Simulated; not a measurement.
# Collinear magnetic orders of FeGe

Wanted: the moments of FeGe and the energy of each order that was tried.

Main program and level: unnamed code; PBEsol; plane-wave spin-polarised DFT, collinear, default PAW files, self-consistent single point.

## Step 1: The starting structure

The structure is monoclinic, space group C2/m (No. 12). Conventional cell: a = 11.647 Å, b = 3.966 Å, c = 4.895 Å, α = 90.00°, β = 104.13°, γ = 90.00°. Nearest to Fe lie 4 Fe at 2.45 to 2.62 Å and 6 Ge at 2.46 to 2.47 Å. Nearest to Fe lie 6 Ge at 2.42 to 2.45 Å and 4 Fe at 2.45 to 2.64 Å. Fe has 6 Ge at 2.43 to 2.68 Å and 4 Fe at 2.47 to 2.64 Å nearest. Ge has 6 Fe at 2.42 to 2.68 Å and 2 Ge at 2.68 Å nearest. Nearest to Ge lie 6 Fe at 2.45 to 2.52 Å. Farther neighbours are not listed.

## Step 2: Order 1, typed as ferro ++++

A self-consistent run from these starting moments shows which magnetic state they lead to.

All moments start parallel, the simplest order.

input.yaml reads:

```yaml
crystal:
  lattice:
    - [5.8235100157, -1.9831577966, 0.0]
    - [5.8235100157, 1.9831577966, 0.0]
    - [-1.1951642388, 0.0, 4.746852323]
  atoms:
    - { symbol: Fe, position: [0.0, 0.0, 0.0], spin: 2.8 }
    - { symbol: Fe, position: [0.0, 0.0, 0.5], spin: 2.8 }
    - { symbol: Fe, position: [0.794095, 0.794095, 0.6356799], spin: 2.8 }
    - { symbol: Fe, position: [0.205905, 0.205905, 0.3643201], spin: 2.8 }
    - { symbol: Ge, position: [0.18771449, 0.18771449, 0.84894649] }
    - { symbol: Ge, position: [0.81228551, 0.81228551, 0.15105351] }
    - { symbol: Ge, position: [0.4312626, 0.4312626, 0.70739062] }
    - { symbol: Ge, position: [0.5687374, 0.5687374, 0.29260938] }
magnetization:
  spin_polarized: true
kpoints:
  mp_grid: { grid: [10, 10, 8] }
hamiltonian:
  xc: pbesol
scf:
  occupations: { method: fermi_dirac, width: 0.15 }
  lower_state_search: "off"
checkpoint:
  write: ground.run
  compress: false
  write_wavefunctions: false
  write_every: 100000
output:
  write_density: true
  write_potential: true
  elf: true
  volumetric_format: npy
```

On the command line:

```
> dft run input.yaml --threads 4 --pin off --max-ram 8192MiB --backend cpu --events-out ev --progress --plain --runs-dir out
```

Numbers of over 12 decimals in the logs are rounded to 6 here.

The log of the run:

```text
band count auto-derived: 80 (N_el = 120.0; filled up to band 60; 79 by the electrons, moments and atoms)
Engine: dft, aarch64-unknown-linux-gnu
Pseudopotentials: kind: paw
Pseudopotential: Fe, paw, valence charge 16, recommended cutoff 420 eV (normal), Fe.paw
Pseudopotential: Ge, paw, valence charge 14, recommended cutoff 420 eV (normal), Ge.paw
Functional definition: PBEsol
  exchange = pbesol_x
  correlation = pbesol_c
Crystal: 8 atoms, lattice volume = 109.642 Å³
Basis set: ecut = 420 eV, 2169 PW (Γ)
Bands: 80, of which v1, the nominal top of the filled ones, is band 60 counted from 1 (59 counted from 0)
Symmetry: 4 space group operations
Space group: C2/m (ITA 12), of the structure as read, at distance tolerance 4.8e-5 Å
Magnetic group: BNS 12.58 (UNI 65), of the structure as read, at distance tolerance 4.8e-5 Å
k-points: 227 of 800
Non-local potential: Fe, projectors of the file, l = 0: 3, l = 1: 2, l = 2: 3, l = 3: 1
Non-local potential: Ge, projectors of the file, l = 0: 2, l = 1: 2, l = 2: 3, l = 3: 1
PAW form: soft (Blöchl's): semilocal exchange-correlation on the pseudo side does not see the compensation charge
PAW frozen core: Fe, regenerated for the run's functional, and the local potential with it (the file was generated under x = pbe(κ = 0.804, μ = 0.219515), c = pbe(β = 0.066725))
PAW frozen core: Ge, regenerated for the run's functional, and the local potential with it (the file was generated under x = pbe(κ = 0.804, μ = 0.219515), c = pbe(β = 0.066725))
PAW one-centre angular grid: Fe, 590 points (default); XC on 64 Gauss nodes
PAW one-centre angular grid: Ge, 590 points (default); XC on 64 Gauss nodes
Initial density: superposition of atomic densities (chi_scale 0.1, normalization cell)
Starting moments: Σ|m| = 11.2 μB on 4 of 8 sites
Initial wavefunctions: pseudopotential atomic-orbital guess
Functional: x = pbesol(κ = 0.804, μ = 0.123457), c = pbesol(β = 0.046)
SCF iter   1: F=—  HF=-34812.738575 eV  |F-HF|=—  |Δ(HF+E_count)|=         —  Δρ=9.09e-2 (↑3.96e-2 ↓9.09e-2)  dr2=1.45e1  dr2_m=3.39e0  M=6.928 μB ∫|m|=7.735 μB  β_m=0.30  ethr=3.10e-3  ⟨swp⟩=5.3  Hψ=118298  notcnv=0  defer=320
preconditioner: auto → Kerker (q_TF=auto, 2.770 Å⁻¹)  [metal: Δε(μ)=0.001 eV  Ē_g=17.425 eV  σ=0.150 eV  W_gap=0.00  n_scr=36 (ndim 8)  ℏωp=33.3 eV  f_vac=0.000  D(μ)=6.00/eV (n_scr^D=50)]
spin=Collinear: Kerker preconditioning applied to the charge; magnetization (m = ρ↑ − ρ↓) channel mixes plain (no charge-response kernel on spin).
SCF iter   2: F=—  HF=-34811.714589 eV  |F-HF|=—  |Δ(HF+E_count)|=    1.02e0  Δρ=5.68e-2 (↑5.68e-2 ↓4.29e-2)  dr2=5.22e0  dr2_m=1.56e0  M=7.090 μB ∫|m|=7.904 μB  β_m=0.30  ethr=3.10e-3  ⟨swp⟩=2.3  Hψ=53940  notcnv=0  defer=2302
SCF iter   3: F=—  HF=-34811.630751 eV  |F-HF|=—  |Δ(HF+E_count)|=   8.38e-2  Δρ=5.64e-2 (↑4.32e-2 ↓5.64e-2)  dr2=8.05e0  dr2_m=1.31e0  M=6.754 μB ∫|m|=7.666 μB  β_m=0.30  ethr=3.10e-3  ⟨swp⟩=2.0  Hψ=47122  notcnv=0  defer=2197
SCF iter   4: F=—  HF=-34811.177273 eV  |F-HF|=—  |Δ(HF+E_count)|=   4.53e-1  Δρ=3.36e-2 (↑3.10e-2 ↓3.36e-2)  dr2=2.78e0  dr2_m=5.86e-1  M=6.713 μB ∫|m|=7.598 μB  β_m=0.30  ethr=3.10e-3  ⟨swp⟩=2.0  Hψ=43926  notcnv=0  defer=2100
SCF iter   5: F=—  HF=-34810.884612 eV  |F-HF|=—  |Δ(HF+E_count)|=   2.93e-1  Δρ=2.91e-2 (↑2.20e-2 ↓2.91e-2)  dr2=1.92e0  dr2_m=2.90e-1  M=6.746 μB ∫|m|=7.652 μB  β_m=0.30  ethr=2.32e-3  ⟨swp⟩=2.0  Hψ=48577  notcnv=0  defer=2114
SCF iter   6: F=—  HF=-34810.844377 eV  |F-HF|=—  |Δ(HF+E_count)|=   4.02e-2  Δρ=1.41e-2 (↑1.41e-2 ↓1.24e-2)  dr2=7.01e-2  dr2_m=1.61e-1  M=6.663 μB ∫|m|=7.578 μB  β_m=0.30  ethr=1.60e-3  ⟨swp⟩=2.1  Hψ=42610  notcnv=0  defer=2039
SCF iter   7: F=—  HF=-34810.847258 eV  |F-HF|=—  |Δ(HF+E_count)|=   2.88e-3  Δρ=1.35e-2 (↑1.01e-2 ↓1.35e-2)  dr2=3.76e-2  dr2_m=1.37e-1  M=6.516 μB ∫|m|=7.442 μB  β_m=0.30  ethr=5.85e-5  ⟨swp⟩=2.1  Hψ=50471  notcnv=0  defer=2032
SCF iter   8: F=—  HF=-34810.857507 eV  |F-HF|=—  |Δ(HF+E_count)|=   1.02e-2  Δρ=1.04e-2 (↑9.48e-3 ↓1.04e-2)  dr2=3.77e-3  dr2_m=9.85e-2  M=6.444 μB ∫|m|=7.370 μB  β_m=0.30  ethr=3.13e-5  ⟨swp⟩=2.2  Hψ=47955  notcnv=0  defer=2015
SCF iter   9: F=—  HF=-34810.866059 eV  |F-HF|=—  |Δ(HF+E_count)|=   8.55e-3  Δρ=9.54e-3 (↑8.25e-3 ↓9.54e-3)  dr2=5.22e-3  dr2_m=7.88e-2  M=6.359 μB ∫|m|=7.284 μB  β_m=0.30  ethr=3.14e-6  ⟨swp⟩=2.0  Hψ=49556  notcnv=0  defer=2001
SCF iter  10: F=—  HF=-34810.873219 eV  |F-HF|=—  |Δ(HF+E_count)|=   7.16e-3  Δρ=7.72e-3 (↑7.72e-3 ↓7.61e-3)  dr2=6.56e-4  dr2_m=5.88e-2  M=6.297 μB ∫|m|=7.216 μB  β_m=0.30  ethr=3.14e-6  ⟨swp⟩=2.2  Hψ=56842  notcnv=0  defer=1996
[...]
spin-set hold released at iteration 14 (site moments contracting): the magnetisation degrees of freedom join the quasi-Newton model from the next iteration; the mixer history was flushed
[...]
SCF iter  20: F=—  HF=-34810.900225 eV  |F-HF|=—  |Δ(HF+E_count)|=   3.99e-5  Δρ=6.28e-4 (↑2.17e-4 ↓6.28e-4)  dr2=3.83e-4  dr2_m=1.61e-4  M=5.745 μB ∫|m|=6.560 μB  β_m=0.72  ethr=2.50e-7  ⟨swp⟩=2.0  Hψ=43290  notcnv=0  defer=1990
SCF iter  21: F=—  HF=-34810.900263 eV  |F-HF|=—  |Δ(HF+E_count)|=   3.74e-5  Δρ=3.82e-4 (↑8.28e-5 ↓3.82e-4)  dr2=1.65e-4  dr2_m=4.60e-5  M=5.744 μB ∫|m|=6.555 μB  β_m=0.86  ethr=2.50e-7  ⟨swp⟩=1.7  Hψ=37052  notcnv=0  defer=1990
SCF iter  22: F=—  HF=-34810.900271 eV  |F-HF|=—  |Δ(HF+E_count)|=   8.75e-6  Δρ=2.45e-4 (↑5.03e-5 ↓2.45e-4)  dr2=1.03e-4  dr2_m=1.12e-5  M=5.742 μB ∫|m|=6.553 μB  β_m=0.93  ethr=1.37e-7  ⟨swp⟩=1.3  Hψ=34751  notcnv=0  defer=1990
SCF iter  23: F=—  HF=-34810.900267 eV  |F-HF|=—  |Δ(HF+E_count)|=   4.14e-6  Δρ=7.34e-5 (↑2.87e-5 ↓7.34e-5)  dr2=1.11e-5  dr2_m=7.81e-7  M=5.742 μB ∫|m|=6.554 μB  β_m=0.96  ethr=8.62e-8  ⟨swp⟩=1.2  Hψ=34575  notcnv=0  defer=1990
SCF iter  24: F=—  HF=-34810.900340 eV  |F-HF|=—  |Δ(HF+E_count)|=   7.26e-5  Δρ=2.44e-5 (↑1.63e-5 ↓2.44e-5)  dr2=1.57e-6  dr2_m=5.42e-8  M=5.742 μB ∫|m|=6.554 μB  β_m=0.86  ethr=9.26e-9  ⟨swp⟩=1.9  Hψ=47265  notcnv=0  defer=1990
SCF iter  25: F=—  HF=-34810.900340 eV  |F-HF|=—  |Δ(HF+E_count)|=   2.14e-7  Δρ=2.14e-5 (↑9.35e-6 ↓2.14e-5)  dr2=1.36e-6  dr2_m=4.41e-8  M=5.742 μB ∫|m|=6.554 μB  β_m=0.93  ethr=1.30e-9  ⟨swp⟩=2.2  Hψ=49655  notcnv=0  defer=1990
SCF iter  26: F=—  HF=-34810.900340 eV  |F-HF|=—  |Δ(HF+E_count)|=   2.30e-8  Δρ=1.42e-5 (↑7.33e-6 ↓1.42e-5)  dr2=5.05e-7  dr2_m=2.41e-8  M=5.742 μB ∫|m|=6.554 μB  β_m=0.82  ethr=1.13e-9  ⟨swp⟩=1.0  Hψ=34315  notcnv=0  defer=1990
SCF iter  27: F=—  HF=-34810.900340 eV  |F-HF|=—  |Δ(HF+E_count)|=   2.08e-8  Δρ=6.62e-6 (↑2.04e-6 ↓6.62e-6)  dr2=1.06e-7  dr2_m=6.64e-9  M=5.742 μB ∫|m|=6.554 μB  β_m=0.91  ethr=4.21e-10  ⟨swp⟩=1.0  Hψ=34316  notcnv=0  defer=1990
SCF iter  28: F=—  HF=-34810.900340 eV  |F-HF|=—  |Δ(HF+E_count)|=   3.10e-9  Δρ=6.98e-6 (↑4.50e-6 ↓6.98e-6)  dr2=1.65e-7  dr2_m=2.26e-9  M=5.742 μB ∫|m|=6.554 μB  β_m=0.63  ethr=8.33e-11  ⟨swp⟩=8.4  Hψ=99288  notcnv=0
SCF iter  29: F=-34810.900340 eV  HF=-34810.900340 eV  |F-HF|=5.38e-8  |Δ(HF+E_count)|=   4.32e-9  Δρ=3.80e-6 (↑2.62e-6 ↓3.80e-6)  dr2=5.37e-8  dr2_m=5.44e-10  M=5.742 μB ∫|m|=6.554 μB  ethr=8.33e-11  ⟨swp⟩=1.0  Hψ=72451  notcnv=0
SCF 1 converged in 29 iterations: F = -34810.900340 eV  dr2 = 5.37e-8
  greatest PAW one-centre occupation: 1.002 electrons in one spin orbital (limit 2), on the Fe atom at site 3 (counted from 0), in its partial waves of l = 1
SCF converged after 29 iterations
Magnetization: 5.7419 μB (62.8710 up, 57.1290 down)
Absolute magnetization: 6.5575 μB (∫|ρ↑−ρ↓|, with the PAW one-centre terms)
Spin contamination: 0.1649 ħ² per cell (⟨S²⟩ above its minimum at these occupations)
Per-site moments (μB) at R_I (Å): [(1.399183, 1.009594), (1.167513, 0.999745), (1.720583, 1.003475), (1.720583, 1.003475), (-0.046627, 0.999745), (-0.046627, 0.999745), (-0.045593, 1.010525), (-0.045593, 1.010525)]
Free energy (F): -34810.900340 eV
Harris-Foulkes:  -34810.900340 eV  (|F-HF|=5.38e-8)
Internal energy: -34810.426470 eV  (E = F + TS)
E sigma→0 (E₀):  -34810.663405 eV
Entropy (-TS):   -0.473870 eV (-59.234 meV/atom)
Fermi energy:    15.489828 eV
--- Per-component energies (eV) ---
  E_band       = -1261.207082
  E_kinetic    = 1866.171047
  E_local      = -17729.050372  (includes V_loc(G=0)·N_el)
  E_nonlocal   = 2559.476076
  E_hartree    = 7680.554898
  E_xc         = -773.679185
  E_vxc        = -871.928792  (∫ρ·V_xc dr)
  E_paw        = -13258.467058  (= ΣΔE_a)
  E_vpaw       = -2446.986276  (= ΣTr[D̂ρ^β])
  E_aug_tail   = 0.004597  (compensation charges beyond the density's cutoff)
  E_ewald      = -15159.825026
  E_core_change = 4.388552  (= ΣΔE_core)
  E_smearing   = -0.473870  (= −TS)
  E_closure    = -0.000000  (closes the sum)
  Σ components = -34810.900340   (vs F -34810.900340, Δ=0.00e0)
--- Band table (eV; the first three rows and the last of 454) ---
  k-point 0 ↑: bands = [... 56 lower, 14.1175, 14.1897, 14.5626, 14.5918, 15.1175, 15.5543, 15.7256, 15.7282, ... 16 higher]
  k-point 1 ↑: bands = [... 56 lower, 14.1403, 14.3539, 14.4705, 14.7280, 15.0863, 15.5357, 15.8661, 15.9987, ... 16 higher]
  k-point 2 ↑: bands = [... 56 lower, 14.0821, 14.3655, 14.4101, 14.9687, 14.9885, 15.6820, 15.8002, 16.2136, ... 16 higher]
  k-point 226 ↓: bands = [... 56 lower, 15.3356, 15.5528, 15.6905, 16.2366, 16.6625, 16.8760, 16.9545, 17.3452, ... 16 higher]
```

The job ended after 2.5 min (4 threads of Arm Neoverse V1, shared host; peak memory 2.4 GiB; 9.8 min of CPU time).

In the SCF lines HF is the Harris–Foulkes energy and dr2 the Hartree energy of the density residual, in eV; the loop may stop once dr2 is under the threshold and the program's other checks hold. Hψ counts applications of the Hamiltonian.

Site moment by atom:

| atom | site moment (μB) |
| --- | --- |
| Fe1 | 1.40 |
| Fe2 | 1.17 |
| Fe3 | 1.72 |
| Fe4 | 1.72 |
| Ge5 | -0.05 |
| Ge6 | -0.05 |
| Ge7 | -0.05 |
| Ge8 | -0.05 |

The run ends ferromagnetic, with moments up to 1.72 μB.

Spin density in the ac plane of the conventional cell at fractional y = 0.000, with atoms of Fe and Ge within 0.2 Å of it.

Values in e/Å³, 7 rows by 16 columns, each cell a mean:
```
0.6 0.0 0.0 0.0 0.0 0.0 0.0 0.0 0.0 0.0 0.0 0.0 0.0 0.0 0.0 0.7
0.0 0.0 0.0 0.0 0.0 0.0 0.0 0.0 0.0 0.0 0.0 0.0 0.3 0.4 0.0 0.0
0.3 0.0 0.0 0.0 0.0 0.0 0.0 0.0 0.0 0.0 0.0 0.1 2.1 1.0 0.0 0.2
1.3 0.0 0.1 0.7 0.2 0.0 0.0 0.0 0.0 0.0 0.0 0.1 0.4 0.1 0.0 0.9
0.1 0.0 0.6 2.4 0.2 0.0 0.0 0.0 0.0 0.0 0.0 0.0 0.0 0.0 0.0 0.1
0.1 0.0 0.1 0.2 0.0 0.0 0.0 0.0 0.0 0.0 0.0 0.0 0.0 0.0 0.0 0.0
1.4 0.0 0.0 0.0 0.0 0.0 0.0 0.0 0.0 0.0 0.0 0.0 0.0 0.0 0.0 0.7
```
Columns run along a (11.6 Å), rows up along c (4.9 Å), edges of the conventional cell, whose origin can differ from the input's. Atoms in or near the plane, at fractional coordinates: Fe at (0.00, 0.00), Fe at (0.00, 0.50), Fe at (0.79, 0.64), Fe at (0.21, 0.36), Ge at (0.19, 0.85), Ge at (0.81, 0.15), Ge at (0.43, 0.71), Ge at (0.57, 0.29).

Valence density in the ac plane of the conventional cell at fractional y = 0.000, with atoms of Fe and Ge within 0.2 Å of it. It is the smooth field of the valence electrons, not physical close to the nuclei.

Ten steps, logarithmic in the rise over the least value, from '0' (0 e/Å³) to '9' (42 e/Å³), each cell a mean:
```
852114652000000100000000011111157
421137972000012210000000011111134
111137852000147621000000123311111
111123321001389731000000257631011
442111111001367510000001489741113
863111111101123110000001477521137
962112454100000001111101233211158
641115886200000012453110111111146
211126885100000014895100011211123
111114652000000015984100124541111
221111211000000013431000149952112
652111111000000011110000158841125
973111221000000000000000124311148
```
Columns run along a (11.6 Å), rows up along c (4.9 Å), edges of the conventional cell, whose origin can differ from the input's. Atoms in or near the plane, at fractional coordinates: Fe at (0.00, 0.00), Fe at (0.00, 0.50), Fe at (0.79, 0.64), Fe at (0.21, 0.36), Ge at (0.19, 0.85), Ge at (0.81, 0.15), Ge at (0.43, 0.71), Ge at (0.57, 0.29).

ELF in the ac plane of the conventional cell at fractional y = 0.000, with atoms of Fe and Ge within 0.2 Å of it. It is the smooth field of the valence electrons, not physical close to the nuclei.

Ten even steps from '0' (0.02) to '9' (0.83), each cell a mean:
```
852453113321134454310013555554248
423530003322333344200013443333234
235530013433320133200012223322222
223543345444200033200011257632332
432455443344300244311111489732323
863243221244333455433321377523236
962232453224334455433442233233248
632325896222223444212443223454236
323225985211111342001344444455322
323224542221001331002344442135543
222322223321001333223323320015532
652244455420001344433213310035424
973355444420012455431013432354248
```
Columns run along a (11.6 Å), rows up along c (4.9 Å), edges of the conventional cell, whose origin can differ from the input's. Atoms in or near the plane, at fractional coordinates: Fe at (0.00, 0.00), Fe at (0.00, 0.50), Fe at (0.79, 0.64), Fe at (0.21, 0.36), Ge at (0.19, 0.85), Ge at (0.81, 0.15), Ge at (0.43, 0.71), Ge at (0.57, 0.29).

[end of part 1 of 2]

[Logs and program files are shortened in this print: banners, set-up blocks, solver, clock and traceback lines can be left out without a mark of their own.]

[Logs are printed without paths, hosts, clocks, repeated set-up lines and the standing remarks that a program may print on its own settings, such as how far it seeks lower states.]

[Hosts, paths, dates, database ids (printed as entryN), source tags and the programs' standing remarks are cut or masked in the printed files.]

[Where a cell is said to come from a database of computed structures, the database is the Materials Project.]
